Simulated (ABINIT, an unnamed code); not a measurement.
# Pt (Fm-3m): phonons and their coupling to the electrons, part 5 of 6

Aim: phonons of metallic Pt (Fm-3m) and how strongly they couple to the electrons.

ABINIT 10.8.3; DFT PBE, scalar-relativistic, plane waves, PseudoDojo norm-conserving pseudopotentials.

So far, electron-phonon coupling constant: step 10 (electron-phonon sums) 0.538. Also logarithmic mean frequency weighted by the coupling (K): step 10 140. The relaxed cell has a = 3.970 Å (conventional setting).

## (11) Coupling on the Fermi surface

The same sum with Gaussians of 0.14 eV shows how far λ hangs on the way of summing.

The input, eph.abi:

```
# electron-phonon driver
optdriver 7
eph_task 1
getwfk_filepath "nscfo_WFK"
getddb_filepath "all_DDB"
getdvdb_filepath "all_DVDB"
ddb_ngqpt 4 4 4
eph_intmeth 1
eph_fsmear 0.005
eph_fsewin 0.15
symdynmat 0
dipdip 0
dipquad 0
quadquad 0
ph_ngqpt 12 12 12
ph_nqshift 1
ph_qshift 0.0 0.0 0.0
ph_intmeth 1
ph_smear 3.0 meV
ph_ndivsm 8
ph_nqpath 3
ph_qpath 
    0.0 0.0 0.0
    0.5 0.0 0.5
    0.625 0.25 0.625
prtphdos 0

# basis, mesh and filling
ecut 38.0
ngkpt 24 24 24
nshiftk 1
shiftk 0.0 0.0 0.0
istwfk *1
occopt 7
tsmear 0.01
nband 15
nstep 100
diemac 1000000.0
prtebands 0
prtgsr 0

# cell and atoms
acell 5.304318594 5.304318594 5.304318594
rprim 
    0.0 0.7071067812 0.7071067812
    0.7071067812 0.0 0.7071067812
    0.7071067812 0.7071067812 0.0
ntypat 1
znucl 78
natom 1
typat 1
xred 
    0.0 0.0 0.0
pp_dirpath "./pseudo"
pseudos "Pt.upf"
```

Command:

```bash
> OMP_NUM_THREADS=1 mpirun -n 8 abinit eph.abi > eph.log
```

eph.abo, the main output file:

```text
[banners, grids, parts of the stress and lines that vanish by symmetry left out]
- input  file    -> eph.abi
- output file    -> eph.abo
- root for input  files -> ephi
- root for output files -> epho

 Symmetries : space group Fm -3 m (#225); Bravais cF (face-center cubic)
================================================================================
 Values of the parameters that define the memory need of the present run
     intxc =       0    ionmov =       0      iscf =       7    lmnmax =       8
     lnmax =       8     mgfft =      30  mpssoang =       4    mqgrid =    3001
     natom =       1  nloc_mem =       1    nspden =       1   nspinor =       1
    nsppol =       1      nsym =      48    n1xccc =    2501    ntypat =       1
    occopt =       7   xclevel =       2
-    mband =          15        mffmem =           1         mkmem =          52
       mpw =        1243          nfft =       27000          nkpt =         413
================================================================================
================================================================================

--------------------------------------------------------------------------------
------------- Echo of variables that govern the present computation ------------
--------------------------------------------------------------------------------
-
- outvars: echo of selected default values
-   iomode0 =  0 , fftalg0 =312 , wfoptalg0 =  0
-
- outvars: echo of global parameters not present in the input file
-  max_nthreads =    1
-
 -outvars: echo values of preprocessed input variables --------
            acell      5.3043185940E+00  5.3043185940E+00  5.3043185940E+00 Bohr
              amu      1.95080000E+02
        ddb_ngqpt        4    4    4
           dipdip           0
          dipquad           0
             ecut      3.80000000E+01 Hartree
       eph_fsewin      1.50000000E-01 Hartree
       eph_fsmear      5.00000000E-03 Hartree
      eph_intmeth           1
-          fftalg         312
           istwfk        1    0    0    0    0    0    0    0    0    0
                         0    0    1    0    0    0    0    0    0    0
                         0    0    0    0    0    0    0    0    0    0
                         0    0    0    0    0    0    0    0    0    0
                         0    0    0    0    0    0    0    0    0    0
                       outvar_i_n : Printing only first  50 k-points.
              ixc     -101130
              kpt      0.00000000E+00  0.00000000E+00  0.00000000E+00
                       4.16666667E-02  0.00000000E+00  0.00000000E+00
                       8.33333333E-02  0.00000000E+00  0.00000000E+00
                       1.25000000E-01  0.00000000E+00  0.00000000E+00
                       [...]
                       outvar_i_n : Printing only first  50 k-points.
         kptrlatt       24    0    0      0   24    0      0    0   24
          kptrlen      1.27303646E+02
P           mkmem          52
            natom           1
            nband          15
            ngfft          30      30      30
             nkpt         413
            nstep         100
             nsym          48
           ntypat           1
              occ      2.000000  2.000000  2.000000  2.000000  2.000000  2.000000
                       2.000000  2.000000  2.000000  0.000000  0.000000  0.000000
                       0.000000  0.000000  0.000000
                       2.000000  2.000000  2.000000  2.000000  2.000000  2.000000
                       [...]
                       prtocc : prtvol=0, do not print more k-points.
           occopt           7
        optdriver           7
       ph_intmeth        1
        ph_ndivsm           8
         ph_ngqpt       12   12   12
        ph_nqpath           3
         ph_smear      1.10247967E-04 Hartree
        prtebands           0
           prtgsr           0
         prtphdos           0
         quadquad           0
            rprim      0.0000000000E+00  7.0710678120E-01  7.0710678120E-01
                       7.0710678120E-01  0.0000000000E+00  7.0710678120E-01
                       7.0710678120E-01  7.0710678120E-01  0.0000000000E+00
          spgroup         225
        symdynmat        0
           symrel      1  0  0   0  1  0   0  0  1      -1  0  0   0 -1  0   0  0 -1
                       0 -1  1   0 -1  0   1 -1  0       0  1 -1   0  1  0  -1  1  0
                      -1  0  0  -1  0  1  -1  1  0       1  0  0   1  0 -1   1 -1  0
                       0  1 -1   1  0 -1   0  0 -1       0 -1  1  -1  0  1   0  0  1
                       [...]
            typat      1
              wtk        0.00007    0.00058    0.00058    0.00058    0.00058    0.00058
                         0.00058    0.00058    0.00058    0.00058    0.00058    0.00058
                         0.00029    0.00043    0.00174    0.00174    0.00174    0.00174
                         0.00174    0.00174    0.00174    0.00174    0.00174    0.00174
                       [...]
                       outvars : Printing only first  50 k-points.
            znucl       78.00000

================================================================================

 chkinp: Checking input parameters for consistency.

================================================================================
== DATASET  1 ==================================================================
-   mpi_nproc: 8, omp_nthreads: 1 (-1 if OMP is not activated)

--- !DatasetInfo
iteration_state: {dtset: 1, }
dimensions: {natom: 1, nkpt: 413, mband: 15, nsppol: 1, nspinor: 1, nspden: 1, mpw: 1243, }
cutoff_energies: {ecut:  38.0, pawecutdg:  -1.0, }
electrons: {nelect:   1.80000000E+01, charge:   0.00000000E+00, occopt:   7.00000000E+00, tsmear:   1.00000000E-02, }
meta: {optdriver: 7, eph_task: 1, }
...

 mkfilename: getwfk from: nscfo_WFK

 mkfilename: getddb from: all_DDB

 mkfilename: getdvdb from: all_DVDB

- Reading GS states from WFK file: nscfo_WFK
- Reading DDB from file: all_DDB
- Reading DVDB from file: all_DVDB

  ==== Info on the Cryst% object ====
 Real(R)+Recip(G) space primitive vectors, cartesian coordinates (Bohr,Bohr^-1):
 R(1)=  0.0000000  3.7507196  3.7507196  G(1)= -0.1333078  0.1333078  0.1333078
 R(2)=  3.7507196  0.0000000  3.7507196  G(2)=  0.1333078 -0.1333078  0.1333078
 R(3)=  3.7507196  3.7507196  0.0000000  G(3)=  0.1333078  0.1333078 -0.1333078
 Unit cell volume ucvol=  1.0552948E+02 bohr^3
 Angles (23,13,12)=  6.00000000E+01  6.00000000E+01  6.00000000E+01 degrees
 Time-reversal symmetry is present
 Reduced atomic positions [iatom, xred, symbol]:
    1)    0.0000000  0.0000000  0.0000000  Pt

 DDB file with 8 blocks has been read.
- Cannot find dielectric tensor and Born effective charges in DDB file: all_DDB
 Values initialized with zeros.
- Cannot find quadrupole tensor in DDB file: all_DDB
 Values initialized with zeros.
       Homogeneous q point set in the B.Z.
 Grid q points  :       64
  1)   0.00000000E+00  0.00000000E+00  0.00000000E+00
  2)   2.50000000E-01  0.00000000E+00  0.00000000E+00
  3)   5.00000000E-01  0.00000000E+00  0.00000000E+00
  4)  -2.50000000E-01  0.00000000E+00  0.00000000E+00
  5)   0.00000000E+00  2.50000000E-01  0.00000000E+00
  6)   2.50000000E-01  2.50000000E-01  0.00000000E+00
  7)   5.00000000E-01  2.50000000E-01  0.00000000E+00
  8)  -2.50000000E-01  2.50000000E-01  0.00000000E+00
  9)   0.00000000E+00  5.00000000E-01  0.00000000E+00
 10)   2.50000000E-01  5.00000000E-01  0.00000000E+00
 11)   5.00000000E-01  5.00000000E-01  0.00000000E+00
 12)  -2.50000000E-01  5.00000000E-01  0.00000000E+00
 13)   0.00000000E+00 -2.50000000E-01  0.00000000E+00
 14)   2.50000000E-01 -2.50000000E-01  0.00000000E+00
[...]
58)   2.50000000E-01  5.00000000E-01 -2.50000000E-01
 59)   5.00000000E-01  5.00000000E-01 -2.50000000E-01
 60)  -2.50000000E-01  5.00000000E-01 -2.50000000E-01
 61)   0.00000000E+00 -2.50000000E-01 -2.50000000E-01
 62)   2.50000000E-01 -2.50000000E-01 -2.50000000E-01
 63)   5.00000000E-01 -2.50000000E-01 -2.50000000E-01
 64)  -2.50000000E-01 -2.50000000E-01 -2.50000000E-01

 The interatomic forces have been obtained

--- Pseudopotential description ------------------------------------------------
- pspini: atom type   1  psp file is ./pseudo/Pt.upf

   4.77721329E+02                                ecore*ucvol(ha*bohr**3)
--------------------------------------------------------------------------------

 Linear tetrahedron method.
 Mesh step:  10.0 (meV) with npts: 13872
 From emin: -91.2 to emax:  47.5 (eV)
 Number of k-points in the IBZ: 413
 Fermi level:   1.56098743E+01 (eV)
 Total electron DOS at Fermi level in states/eV:   2.33177510E+00
 Total number of electrons at eF:   18.0

- Writing electron DOS to file: epho_EDOS

 ==== Fermi surface info ====
 FS integration done with gaussian method and broadening:  0.1 (meV)
 Total number of k-points in the full mesh: 13824
 For spin: 1
    Number of BZ k-points close to the Fermi surface: 13824 [100.0 %]
    Maximum number of bands crossing the Fermi level: 5
    min band: 6
    Max band: 10

 q-point =    0.000000E+00    0.000000E+00    0.000000E+00
 Mode number    Frequency (Ha)  Linewidth (Ha)  Lambda(q,n)
    1        0.000000E+00    0.000000E+00    0.000000E+00
    2        0.000000E+00    0.000000E+00    0.000000E+00
    3        0.000000E+00    0.000000E+00    0.000000E+00

 q-point =    2.500000E-01    0.000000E+00    0.000000E+00
 Mode number    Frequency (Ha)  Linewidth (Ha)  Lambda(q,n)
    1        2.352219E-04    2.322076E-06    2.105396E-01
    2        2.352219E-04    2.322066E-06    2.105388E-01
    3        5.773763E-04    4.748101E-06    7.145208E-02

 q-point =    5.000000E-01    0.000000E+00    0.000000E+00
 Mode number    Frequency (Ha)  Linewidth (Ha)  Lambda(q,n)
    1        3.984604E-04    3.229487E-06    1.020413E-01
    2        3.984604E-04    3.229486E-06    1.020413E-01
    3        8.398777E-04    3.715580E-06    2.642453E-02

 q-point =    2.500000E-01    2.500000E-01    0.000000E+00
 Mode number    Frequency (Ha)  Linewidth (Ha)  Lambda(q,n)
    1        3.390063E-04    2.708186E-06    1.182159E-01
    2        3.390063E-04    2.708186E-06    1.182159E-01
    3        5.938971E-04    6.673039E-06    9.491046E-02

 q-point =    5.000000E-01    2.500000E-01    0.000000E+00
 Mode number    Frequency (Ha)  Linewidth (Ha)  Lambda(q,n)
    1        4.615093E-04    3.860641E-06    9.093086E-02
    2        4.916764E-04    8.255786E-06    1.713218E-01
[...]
q-point =   -2.500000E-01    2.500000E-01    0.000000E+00
 Mode number    Frequency (Ha)  Linewidth (Ha)  Lambda(q,n)
[...]
3        7.167527E-04    5.825388E-06    5.688516E-02

 q-point =    5.000000E-01    5.000000E-01    0.000000E+00
 Mode number    Frequency (Ha)  Linewidth (Ha)  Lambda(q,n)
    1        5.470996E-04    6.293081E-06    1.054735E-01
    2        5.470996E-04    6.293081E-06    1.054735E-01
    3        8.144285E-04    6.195342E-06    4.685675E-02

 q-point =   -2.500000E-01    5.000000E-01    2.500000E-01
 Mode number    Frequency (Ha)  Linewidth (Ha)  Lambda(q,n)
    1        4.680102E-04    9.119631E-06    2.088716E-01
    2        6.583894E-04    5.142046E-06    5.950907E-02
    3        6.583894E-04    5.142039E-06    5.950898E-02

 lambda=   0.3509

== END DATASET(S) ==============================================================
================================================================================

 -outvars: echo values of variables after computation
            acell      5.3043185940E+00  5.3043185940E+00  5.3043185940E+00 Bohr
           etotal      0.0000000000E+00
            fcart      0.0000000000E+00  0.0000000000E+00  0.0000000000E+00
           strten      0.0000000000E+00  0.0000000000E+00  0.0000000000E+00
================================================================================
```

Read from the output:

```yaml
electron_phonon_coupling_constant: 0.3509
logarithmic_mean_frequency_weighted_by_the_coupling: 132.7 K
```

Couplings of single modes at the solved wavevectors; frequencies and widths converted from Hartree. Mode couplings:

```csv
q (fractions),mode,frequency (cm⁻¹),lambda,linewidth (GHz)
0.25 0 0,1,51.6,0.2105,15.28
0.25 0 0,2,51.6,0.2105,15.28
0.25 0 0,3,126.7,0.0715,31.24
0.5 0 0,1,87.5,0.102,21.25
0.5 0 0,2,87.5,0.102,21.25
0.5 0 0,3,184.3,0.0264,24.45
0.25 0.25 0,1,74.4,0.1182,17.82
0.25 0.25 0,2,74.4,0.1182,17.82
0.25 0.25 0,3,130.3,0.0949,43.91
0.5 0.25 0,1,101.3,0.0909,25.4
0.5 0.25 0,2,107.9,0.1713,54.32
0.5 0.25 0,3,167.2,0.0341,25.99
-0.25 0.25 0,1,72.6,0.2844,40.84
-0.25 0.25 0,2,107.2,0.138,43.17
-0.25 0.25 0,3,157.3,0.0569,38.33
0.5 0.5 0,1,120.1,0.1055,41.41
0.5 0.5 0,2,120.1,0.1055,41.41
0.5 0.5 0,3,178.7,0.0469,40.76
-0.25 0.5 0.25,1,102.7,0.2089,60
-0.25 0.5 0.25,2,144.5,0.0595,33.83
-0.25 0.5 0.25,3,144.5,0.0595,33.83
```

ω_log is not in the output file: it is worked out here from the mode couplings with the weights of the stars. The run also writes an interpolated α²F; it is smeared by 3 meV, which distorts soft spectra, and is not used here.

λ sums to 0.35 on the q mesh, where the acoustic modes at Γ count as zero, against 0.54 by tetrahedra; the strongest single coupling, 0.28, is that of mode 1 at q = (-0.25 0.25 0).

## (12) Coupling on the Fermi surface

The same sum with Gaussians of 0.27 eV shows how far λ hangs on the way of summing.

Edit eph.abi of step 11 so:

```diff
@@ -8,3 +8,3 @@
 eph_intmeth 1
-eph_fsmear 0.005
+eph_fsmear 0.01
 eph_fsewin 0.15
```

eph.abo, the main output file:

```text
[banners, grids, parts of the stress and lines that vanish by symmetry left out]
- input  file    -> eph.abi
- output file    -> eph.abo
- root for input  files -> ephi
[...]
Symmetries : space group Fm -3 m (#225); Bravais cF (face-center cubic)
[...]
mpw =        1243          nfft =       27000          nkpt =         413
[...]
== DATASET  1 ==================================================================
[...]
cutoff_energies: {ecut:  38.0, pawecutdg:  -1.0, }
[...]
Total number of k-points in the full mesh: 13824
[...]
lambda=   0.2708
[...]
fcart      0.0000000000E+00  0.0000000000E+00  0.0000000000E+00
           strten      0.0000000000E+00  0.0000000000E+00  0.0000000000E+00
================================================================================

[key lines of the parts left out:]
Fermi level:   1.56098743E+01 (eV)
```

Read from the output:

```yaml
electron_phonon_coupling_constant: 0.2708
logarithmic_mean_frequency_weighted_by_the_coupling: 133.5 K
```

Couplings of single modes at the solved wavevectors; frequencies and widths converted from Hartree. Mode couplings:

```csv
q (fractions),mode,frequency (cm⁻¹),lambda,linewidth (GHz)
0.25 0 0,1,51.6,0.1599,11.6
0.25 0 0,2,51.6,0.1599,11.6
0.25 0 0,3,126.7,0.0514,22.49
0.5 0 0,1,87.5,0.0676,14.07
0.5 0 0,2,87.5,0.0676,14.07
0.5 0 0,3,184.3,0.0176,16.32
0.25 0.25 0,1,74.4,0.0992,14.95
0.25 0.25 0,2,74.4,0.0992,14.95
0.25 0.25 0,3,130.3,0.0682,31.55
0.5 0.25 0,1,101.3,0.0773,21.58
0.5 0.25 0,2,107.9,0.1394,44.21
0.5 0.25 0,3,167.2,0.0288,21.91
-0.25 0.25 0,1,72.6,0.1984,28.49
-0.25 0.25 0,2,107.2,0.0947,29.61
-0.25 0.25 0,3,157.3,0.0383,25.78
0.5 0.5 0,1,120.1,0.078,30.62
0.5 0.5 0,2,120.1,0.078,30.62
0.5 0.5 0,3,178.7,0.0342,29.76
-0.25 0.5 0.25,1,102.7,0.1759,50.52
-0.25 0.5 0.25,2,144.5,0.055,31.25
-0.25 0.5 0.25,3,144.5,0.055,31.25
```

ω_log is not in the output file: it is worked out here from the mode couplings with the weights of the stars. The run also writes an interpolated α²F; it is smeared by 3 meV, which distorts soft spectra, and is not used here.

λ sums to 0.27 on the q mesh, where the acoustic modes at Γ count as zero, against 0.54 by tetrahedra; the strongest single coupling, 0.20, is that of mode 1 at q = (-0.25 0.25 0).

## (13) The ways of summing compared

On a dense enough mesh, tetrahedra and narrow Gaussians give the same coupling.

λ by way of summing:

```csv
Fermi-surface sums,lambda (q mesh),ω_log (K)
tetrahedra,0.5378,139.8
Gaussian 0.005 Ha,0.3509,132.7
Gaussian 0.01 Ha,0.2708,133.5
```

An estimate of Tc was made after this but is left out: it hangs exponentially on λ, which these sums or this cell don't settle.

On the q mesh λ spans 0.27 to 0.54, so the value hangs on the way of summing and is not settled.

[end of part 5 of 6]

[Host names and launcher messages were left out of these logs when they were recorded.]

[Logs are printed without paths, hosts, clocks, repeated set-up lines and the standing remarks that a program may print on its own settings, such as how far it seeks lower states.]

[Hosts, paths, dates, database ids (printed as entryN), source tags and the programs' standing remarks are cut or masked in the printed files.]
